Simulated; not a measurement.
# SnTe, mode at q = (0, -0.5, -0.5) of 36.1i cm⁻¹, pattern of space group no. 4: energy from the parent against largest atomic shift, fitted and tested on a withheld row

System: SnTe, mode at q = (0, -0.5, -0.5) of 36.1i cm⁻¹, pattern of space group no. 4, 2 Sn and 2 Te in the cell. Cell as run: a = 5.009, b = 5.009, c = 7.083 Å, angles 90.0, 90.0, 90.0°, 4 atoms. From the study “SnTe (F-43m): following an unstable mode”.

Method: DFT PBEsol, scalar-relativistic, plane waves, PAW; PAW set soft_1. Settings shared by all rows: cutoff 420 eV, Methfessel-Paxton occupations, smearing width 0.2 eV. Each path keeps the symmetry of its pattern, so a lower phase may lie along a pattern not tried. An optical mode within 15 cm⁻¹ of zero is at the mercy of small errors in the force constants, and even its sign is uncertain. Spin-orbit coupling is left out, which can matter for the heavy elements here. A phonon run warned that its eigensolver left some bands unconverged in a pass.

Results; the value marked ? is withheld:

```csv
largest atomic shift (Å),energy from the parent (meV/atom)
0,0.00
0.04,-0.26
0.08,-1.00
0.14,-2.79
0.22,-5.54
0.32,?
0.45,-5.72
0.6,7.89
```

Q: Choose a law, fit it, and give the withheld energy from the parent (largest atomic shift = 0.32 Å).

**Law.** Measured from the parent, where it is zero, the energy is expanded in even powers of the amplitude, as for a mode whose two signs are alike. In symbols, E = c2 u² + c4 u⁴ + c6 u⁶, with energy from the parent in meV/atom.

**Fit.** Least squares on 6 rows gives c2 = -151.404, c4 = 771.459 and c6 = -805.608.

```csv
largest atomic shift (Å),computed,fit,computed − fit
0.04,-0.26,-0.240,-0.020
0.08,-1.00,-0.938,-0.062
0.14,-2.79,-2.677,-0.113
0.22,-5.54,-5.612,0.072
0.45,-5.72,-5.714,-0.006
0.6,7.89,7.889,0.001
```

The quadratic term is negative, so the parent is unstable along this mode; the fit's minimum lies at u = 0.348 Å, 8.45 meV/atom down.

**Prediction.** At largest atomic shift = 0.32 Å the law predicts -8.279 meV/atom. The computed value is -7.79 meV/atom, 0.489 above the prediction (5.9 % of it). The row lies between fitted rows, so this is an interpolation. The miss is 8 times the rms residual of the fit, 0.061.

So the prediction fails: the law follows the fitted rows but not this one.

Wall times in the study that this comes from, which may hold more runs than are used here (PBEsol, SnTe, cutoff 420 eV), all on 4 threads of Intel Xeon 6975P-C (Granite Rapids), shared host:

| run | atoms | k-mesh | q-mesh | runs | wall time |
| --- | --- | --- | --- | --- | --- |
| SCF | 2 | 4×4×4 | – | 1 | 1.7 s |
| cell relaxation | 2 | 8×8×8 | – | 1 | 6.3 s |
| cell relaxation | 2 | 10×10×10 | – | 1 | 8 s |
| cell relaxation | 2 | 12×12×12 | – | 1 | 7.1 s |
| DFPT phonons | 2 | 12×12×12 | – | 1 | 21 s |
| DFPT phonons | 2 | 12×12×12 | 4×4×4 | 3 | 5.6 to 7.4 min each |
| SCF | 2 | 12×12×12 | – | 2 | 1.9 to 3 s each |
| SCF | 4 | 8×8×6 | – | 24 | 4.3 to 15 s each |
| cell relaxation | 4 | 8×8×6 | – | 2 | 93 s each |
| cell relaxation | 2 | 10×12×12 | – | 1 | 19 s |
| DFPT phonons | 2 | 10×12×12 | – | 1 | 23 s |
| cell relaxation | 4 | 12×12×6 | – | 1 | 13 s |
| DFPT phonons | 4 | 12×12×6 | – | 1 | 72 s |

[Logs are printed without paths, hosts, clocks, repeated set-up lines and the standing remarks that a program may print on its own settings, such as how far it seeks lower states.]

[Hosts, paths, dates, database ids (printed as entryN), source tags and the programs' standing remarks are cut or masked in the printed files.]
